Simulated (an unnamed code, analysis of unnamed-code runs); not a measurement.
# V_F (F centre) in LiF (Fm-3m), charge 0, part 2 of 2

Wanted: the geometry of V_F (F centre) at charge 0 in LiF (Fm-3m), and the states that it brings. We take a cell of 64 host atoms with 1 F taken out.

unnamed code; plane-wave PAW DFT, PBE; relaxation and single points of a defect supercell.

So far: Starting point; Geometry, PBE.

## (3) Single point on the relaxed structure

Level of this step: plane-wave PAW DFT, PBE; single point of a neutral defect supercell on the structure relaxed with PBE (unnamed code).

This run also reports how far each state near the gap is spread, and the spin density at the nuclei.

q0_M1.point/input.yaml reads:

```yaml
crystal:
  checkpoint: "../q0_M1.relax_smeared.run"
  host: checkpoint
basis:
  ecutwfc: 420
  xc_grid: 2
hamiltonian:
  xc: pbe
kpoints:
  mp_grid: { grid: [1, 1, 1] }
magnetization:
  spin_polarized: true
  initial_magnetization: 1
  spin_locking: { lock_magnetization: hard }
scf:
  occupations: { method: fermi_dirac, width: 0.01 }
  max_iter: 80
output:
  forces: true
  eigenvalues: true
  charged_corrections:
    epsilon: 2.05
    static_epsilon: 11.08
    defect_position: [0.25, 0.5, 0.5]
  eigenstates: { localisation: true }
  populations: true
  efg: {}
  band_densities: [{ bands: [v1, v1] }, { bands: [c1, c1] }]
  write_density: true
  write_potential: true
  volumetric_format: npy
checkpoint:
  read: "../q0_M1.relax_smeared.run"
  write: "../q0_M1.point.run"
  compress: false
  write_wavefunctions: false
  write_every: 100000
```

Launch:

```
$ dft run input.yaml --threads 4 --pin off --max-ram 7536MiB --backend cpu --events-out ev --progress --plain --runs-dir out
```

Numbers of over 12 decimals in the logs are rounded to 6 here.

The program printed:

```text
[...]
Warning: at least one further symmetry operation maps every atom of the structure, as the run holds it, onto an atom to within 2.04e-5 (fractional), and is not used: no operation is sought that the atoms, as the run holds them, miss by more than 2.00e-5, [...]
crystal.checkpoint: the structure is that of <dir>, a `relax` run, at its step 4: its result, under pbe at a charge of 0 e; 63 atoms read, 0 with a starting moment; crystal.structure_sha256 for this input is
[...]
Crystal: 63 atoms, lattice volume = 538.353 Å³
Basis set: ecut = 420 eV, 10443 PW (Γ), exchange–correlation on 120×120×120 points (8 copies of the dense FFT grid, shifted against one another)
Bands: 220, of which v1, the nominal top of the filled ones, is band 157 counted from 1 (156 counted from 0)
Symmetry: 1 space group operations
[...]
k-points: 1
[...]
Starting moments: Σ|m| = 1 μB on 63 of 63 sites; this step starts from the density that it was given
[...]
SCF iter   1: F=—  HF=-31704.773992 eV  |F-HF|=—  |Δ(HF+E_count)|=         —  Δρ=1.34e-6 (↑1.28e-6 ↓1.34e-6)  dr2=2.47e-8  dr2_m=4.05e-11  M=1.000 μB ∫|m|=1.013 μB  β_m=0.30  ethr=2.50e-11  ⟨swp⟩=4.0  Hψ=1048  notcnv=0
[...]
SCF iter   2: F=-31704.773992 eV  HF=-31704.773992 eV  |F-HF|=1.13e-8  |Δ(HF+E_count)|=   9.40e-9  Δρ=1.01e-6 (↑9.67e-7 ↓1.01e-6)  dr2=1.55e-8  dr2_m=2.29e-11  M=1.000 μB ∫|m|=1.013 μB  ethr=7.91e-12  ⟨swp⟩=5.5  Hψ=1507  notcnv=0
SCF 1 converged in 2 iterations: F = -31704.773992 eV  dr2 = 1.55e-8
[...]
SCF converged after 2 iterations
Magnetization: 1.0000 μB (157.0000 up, 156.0000 down)
Absolute magnetization: 1.0139 μB (∫|ρ↑−ρ↓|, with the PAW one-centre terms)
[...]
Per-site moments (μB) at R_I (Å): [(9.669049699804322e-5, 0.837626), (0.00019931, 0.837514), (0.000397959, 0.834385), [... 60 left out ...]
Free energy (F): -31704.773992 eV
[...]
Internal energy: -31704.773992 eV  (E = F + TS)
E sigma→0 (E₀):  -31704.773992 eV
Fermi energy:    7.252339 (↑ 8.092930, ↓ 4.328001) eV
[...]
--- Forces (eV/Å), atoms counted from 1 ---
  atom   1  Li     0.00005341     0.00009888     0.00015145
  atom   2  Li     0.00039665     0.00052201     0.00068959
  [... 9 atoms left out ...]
  atom  12  Li     0.00006636     0.00123819     0.00025479
  [... 6 atoms left out ...]
  atom  19  Li    -0.00020747    -0.00003835     0.00128719
  [... 4 atoms left out ...]
  atom  24  F     -0.00013547     0.00097026    -0.00082759
  atom  25  Li     0.00100472     0.00023192     0.00006311
  [... 1 atom left out ...]
  atom  27  Li    -0.00000520     0.00015691    -0.00136540
  atom  28  Li    -0.00006990    -0.00091984     0.00000527
  atom  29  F     -0.00107265     0.00012031     0.00085405
  atom  30  F     -0.00102312     0.00090655    -0.00028136
  atom  31  F      0.00004826     0.00091227     0.00099968
  [... 24 atoms left out ...]
  atom  56  Li    -0.00104343     0.00010447     0.00019677
  [... 7 atoms left out ...]
  max |Σ_I F_I| component: 1.60e-3 eV/Å
--- PAW observables at the nuclei: V_zz in 10²¹ V/m², potentials from the cell's mean, atoms counted from 1 ---
  [... 22 lines on atoms farther from the defect left out ...]
  atom  12  Li V_zz =    -0.020064   η = 0.0021   by run symmetry: allowed
            electrostatic potential = -166.506715 V   contact ρ = 94.475046 e/Å³   contact ρ_s (e/Å³): all electrons +0.144279, valence +0.139114
  [... 12 lines on atoms farther from the defect left out ...]
  atom  19  Li V_zz =    -0.020097   η = 0.0006   by run symmetry: allowed
[...]
atom  24  F  V_zz =    +0.172246   η = 0.7149   by run symmetry: allowed
[...]
atom  25  Li V_zz =    -0.020077   η = 0.0016   by run symmetry: allowed
[...]
atom  27  Li V_zz =    -0.020052   η = 0.0014   by run symmetry: allowed
[...]
atom  28  Li V_zz =    -0.020042   η = 0.0035   by run symmetry: allowed
[...]
atom  29  F  V_zz =    +0.172387   η = 0.7153   by run symmetry: allowed
[...]
atom  30  F  V_zz =    +0.172388   η = 0.7128   by run symmetry: allowed
[...]
atom  31  F  V_zz =    +0.172318   η = 0.7164   by run symmetry: allowed
[...]
atom  56  Li V_zz =    -0.020021   η = 0.0034   by run symmetry: allowed
[...]
--- Band table (eV) ---
[...]
--- Löwdin populations: 63 sites ---
  site symbol       q [e]    m [muB]
     0     Li      2.2195     0.0014
     1     Li      2.2193     0.0016
  [... 9 atoms left out ...]
    11     Li      2.2907     0.0972
  [... 6 atoms left out ...]
    18     Li      2.2907     0.0972
  [... 4 atoms left out ...]
    23      F      7.7269     0.0092
    24     Li      2.2907     0.0973
  [... 1 atom left out ...]
    26     Li      2.2907     0.0972
    27     Li      2.2907     0.0973
    28      F      7.7269     0.0092
    29      F      7.7269     0.0092
    30      F      7.7269     0.0092
  [... 24 atoms left out ...]
    55     Li      2.2907     0.0972
  [... 7 atoms left out ...]
  spilling = 0.006507 (of n_electrons = 313.000000)
--- Band densities, each state counted as filled ---
  window                                       electrons  max residual (eV)  cut levels
  bands: [v1, v1]                    1.000000 + 1.000000             9.5e-5           0
  bands: [c1, c1]                    1.000000 + 1.000000             4.3e-5           0
```

Wall time 7 s (4 threads of Intel Xeon 6975P-C (Granite Rapids), shared host); peak memory 0.96 GiB.

States next to the filling edge at the first k-point, on the run's own zero (eigenstates.tsv). The participation number counts the atoms that a state is spread over, of 63; bands count from 0.

```
spin  band  energy (eV)  occupation  participation  largest share on  share
down   150        0.414        1.00           19.2                F6   0.06
down   151        0.414        1.00           19.3               F37   0.06
down   152        0.414        1.00           17.5               F44   0.06
down   153        0.593        1.00           32.7               F13   0.04
down   154        0.593        1.00           32.8               F47   0.04
down   155        0.593        1.00           32.7                F5   0.04
down   156        8.052        0.00           12.5              Li12   0.11
down   157        9.863        0.00           57.7              Li12   0.03
down   158       11.283        0.00           45.1               F37   0.03
down   159       11.283        0.00           47.4               F47   0.03
down   160       11.283        0.00           47.5               F13   0.03
  up   151        0.409        1.00           17.4                F6   0.08
  up   152        0.409        1.00           17.4               F47   0.07
  up   153        0.588        1.00           32.6               F13   0.04
  up   154        0.588        1.00           32.6               F47   0.04
  up   155        0.588        1.00           32.6                F5   0.04
  up   156        6.452        1.00            9.7              Li12   0.13
  up   157        9.733        0.00           61.1               F38   0.02
  up   158       10.934        0.00           17.7              Li19   0.14
  up   159       10.934        0.00           18.5              Li12   0.12
  up   160       10.934        0.00           18.5              Li25   0.12
  up   161       11.264        0.00           51.3               F45   0.03
```

Under PBE at the zone centre alone, the highest filled state is spin up, spread over 10 of 63 atoms, and the lowest empty one, 1.60 eV above it, is spin down, spread over 13 of 63 atoms.

Valence electrons by atom (Löwdin), nearest atoms first, with the excess over far atoms of the same element, which can also hold differences between inequivalent host sites (the log counts sites from 0):

```
atom  distance from the centre (Å)  electrons  excess
Li28                          2.08      2.291   0.071
Li25                          2.08      2.291   0.071
Li27                          2.08      2.291   0.071
Li19                          2.09      2.291   0.071
Li56                          2.09      2.291   0.071
Li12                          2.09      2.291   0.071
 F30                          2.88      7.727   0.002
 F31                          2.88      7.727   0.002
```

The atoms' spheres hold 0.20 of the 1 μB, none over 0.02 μB.

Contact couplings A = (2/3) μ0 ge μB gN μN ρs / (2S h), for each element's most abundant magnetic isotope:

```
atom  isotope  distance from the centre (Å)  contact spin density (e/Å³)  A (MHz)
 F21      19F                          2.88                        0.206    128.2
 F30      19F                          2.88                        0.206    128.2
 F24      19F                          2.88                        0.206    128.2
 F45      19F                          2.89                        0.206    128.2
  F8      19F                          2.89                        0.206    128.2
 F16      19F                          2.89                        0.206    128.2
 F61      19F                          2.88                        0.206    128.2
 F60      19F                          2.89                        0.206    128.2
 F14      19F                          2.89                        0.206    128.2
 F52      19F                          2.89                        0.206    128.2
```

Spin density in the ac plane at fractional y = 0.500, through the centre, with atoms of Li and F within 0.45 Å of it.

Values in e/Å³, 12 rows by 16 columns, each cell a mean:
```
0.000 0.000 0.000 0.000 0.000 0.000 0.000 0.000 0.000 0.000 0.000 0.000 0.000 0.000 0.000 0.000
0.000 0.000 0.000 0.001 0.001 0.000 0.000 0.000 0.001 0.001 0.001 0.000 0.000 0.000 0.001 0.001
0.010 0.002 0.000 0.004 0.007 0.000 0.000 0.008 0.008 0.002 0.001 0.000 0.000 0.000 0.001 0.005
0.016 0.003 0.008 0.016 0.018 0.012 0.004 0.011 0.009 0.000 0.000 0.000 0.000 0.000 0.000 0.002
0.002 0.014 0.035 0.053 0.057 0.043 0.022 0.005 0.000 0.000 0.000 0.000 0.000 0.000 0.000 0.000
0.006 0.029 0.059 0.079 0.083 0.068 0.042 0.012 0.006 0.002 0.000 0.000 0.000 0.000 0.001 0.006
0.005 0.026 0.054 0.074 0.078 0.064 0.038 0.010 0.003 0.001 0.000 0.000 0.000 0.000 0.001 0.003
0.001 0.009 0.026 0.042 0.046 0.034 0.015 0.003 0.000 0.000 0.000 0.000 0.000 0.000 0.000 0.000
0.023 0.003 0.004 0.008 0.011 0.006 0.001 0.016 0.012 0.000 0.000 0.000 0.000 0.000 0.000 0.003
0.003 0.001 0.000 0.003 0.006 0.000 0.000 0.002 0.004 0.002 0.001 0.000 0.000 0.000 0.001 0.004
0.000 0.000 0.000 0.000 0.000 0.000 0.000 0.000 0.001 0.001 0.000 0.000 0.000 0.000 0.001 0.001
0.000 0.000 0.000 0.000 0.000 0.000 0.000 0.000 0.000 0.000 0.000 0.000 0.000 0.000 0.000 0.000
```
Columns run along a (8.1 Å), rows up along c (8.1 Å). Atoms in or near the plane, at fractional coordinates: Li at (0.00, 0.00), Li at (0.25, 0.24), F at (0.00, 0.25), F at (0.25, 0.00), Li at (0.99, 0.50), Li at (0.25, 0.76), F at (0.00, 0.75), Li at (0.50, 0.00), Li at (0.75, 0.25), F at (0.50, 0.25), F at (0.75, 0.00), Li at (0.51, 0.50), Li at (0.75, 0.75), F at (0.50, 0.75) and more.

Electrostatic potential energy in the ac plane at fractional y = 0.500, through the centre, with atoms of Li and F within 0.45 Å of it. With pseudopotentials it is smooth inside the atoms' cores, unlike the true potential.

Values in eV, 12 rows by 16 columns, each cell a mean:
```
-14   0   5 -15 -23   0   4  -9 -15   0   5 -16 -23   0   4 -10
  2   6   6   3   1   5   7   4   2   6   6   4   2   6   7   4
-33  -5   3 -17 -24  -4   4 -26 -34  -5   3 -16 -23  -3   3 -26
-22   0   4  -8 -12   1   6 -15 -23   0   4  -9 -14   0   5 -15
  3   6   7   7   7   7   7   4   2   5   7   4   3   6   6   4
-21  -1   7   8   8   8   4 -14 -23  -5   3 -26 -33  -5   2 -18
-14   1   7   8   8   8   5  -8 -16  -1   5 -16 -23  -1   3 -11
  3   7   7   5   4   6   7   4   2   6   6   4   3   6   7   4
-32  -4   3 -14 -21  -2   5 -25 -33  -5   3 -16 -22  -3   3 -25
-23   0   4 -11 -17  -1   5 -16 -24   0   4 -10 -15   0   5 -16
  3   6   7   4   2   6   6   4   3   6   7   4   2   6   6   4
-22  -3   4 -25 -33  -5   3 -16 -23  -3   4 -25 -32  -5   2 -16
```
Columns run along a (8.1 Å; values clipped at the 3rd and 97th percentile), rows up along c (8.1 Å). Atoms in or near the plane, at fractional coordinates: Li at (0.00, 0.00), Li at (0.25, 0.24), F at (0.00, 0.25), F at (0.25, 0.00), Li at (0.99, 0.50), Li at (0.25, 0.76), F at (0.00, 0.75), Li at (0.50, 0.00), Li at (0.75, 0.25), F at (0.50, 0.25), F at (0.75, 0.00), Li at (0.51, 0.50), Li at (0.75, 0.75), F at (0.50, 0.75) and more.

Valence density in the ac plane at fractional y = 0.500, through the centre, with atoms of Li and F within 0.45 Å of it. It is the smooth field of the valence electrons, not physical close to the nuclei.

Ten even steps from '0' (0 e/Å³) to '9' (12 e/Å³), each cell a mean:
```
30001662000320003740002
00000110000000000110000
00000000000000000000000
10000000000100000000000
52000220002541001210014
94000440003971002620017
52000110002441000200003
10000000000000000000000
00000000000000000000000
00000000000000001110000
30000000000330003740002
51000000000440005951003
10000000000110002420000
00000000000000000000000
00000000000000000000000
21000000001220000000001
83000330003861001420016
83000440003861001520016
21000000001210000000001
00000000000000000000000
00000000000000000000000
10001331000110002420000
51002882001540015951003
```
Columns run along a (8.1 Å), rows up along c (8.1 Å). Atoms in or near the plane, at fractional coordinates: Li at (0.00, 0.00), Li at (0.25, 0.24), F at (0.00, 0.25), F at (0.25, 0.00), Li at (0.99, 0.50), Li at (0.25, 0.76), F at (0.00, 0.75), Li at (0.50, 0.00), Li at (0.75, 0.25), F at (0.50, 0.25), F at (0.75, 0.00), Li at (0.51, 0.50), Li at (0.75, 0.75), F at (0.50, 0.75) and more.

From the caveats of place-levels on the PBE run of this state at the zone centre alone, each cut to its opening words:

- charge 0 (1 μB): its only k-point is the zone centre, where a defect's energies can be off by tenths of an eV or more
- charge 0 (1 μB): flagged: stability check not made

## (4) What came out

* charge: 0
* total moment: 1.00 μB, locked in the input
* energy gained in the first finished relaxation of this state as set up: 0.32 eV, from the randomly displaced start
* largest displacement from the ideal sites: 0.05 Å
* atoms nearest to the centre: Li 2.08, Li 2.08, Li 2.08, Li 2.09, Li 2.09, Li 2.09 Å
* highest filled state at the first k-point: spin up, spread over 10 of 63 atoms
* lowest empty state at the first k-point: 1.60 eV above it, spin down, spread over 13 of 63 atoms
* largest contact hyperfine coupling: 128 MHz (19F, F21)

At charge 0 the cell relaxes by 0.32 eV from its start (a figure that depends in part on that start) in its first finished relaxation; after the last one (PBE) atoms stand up to 0.05 Å from the ideal sites; at the first k-point the highest filled state is spread over 10 of 63 atoms and the lowest empty one lies 1.60 eV above it. place-levels (PBE) holds charge 0 at 1 μB. The energy fell by 0.320 eV from the randomly displaced start; against the sites as typed, Li19 ends farthest off, by 0.05 Å, once the mean shift is taken out. Keep in mind: sampling at the zone centre alone can move energies of charged and open-shell states by tenths of an eV or more in cells of this size; the images are only 8.1 Å apart; PBE makes the gap too small and tends to spread out bound carriers.

[Logs are printed without paths, hosts, clocks, repeated set-up lines and the standing remarks that a program may print on its own settings, such as how far it seeks lower states.]

[Hosts, paths, dates, database ids (printed as entryN), source tags and the programs' standing remarks are cut or masked in the printed files.]

[A defect's name tells the site on which it was built; relaxed atoms can leave that site.]

[For some hosts the program warned that the k-mesh of the response run may be too coarse for force constants and the static dielectric constant; such warnings are not shown here.]
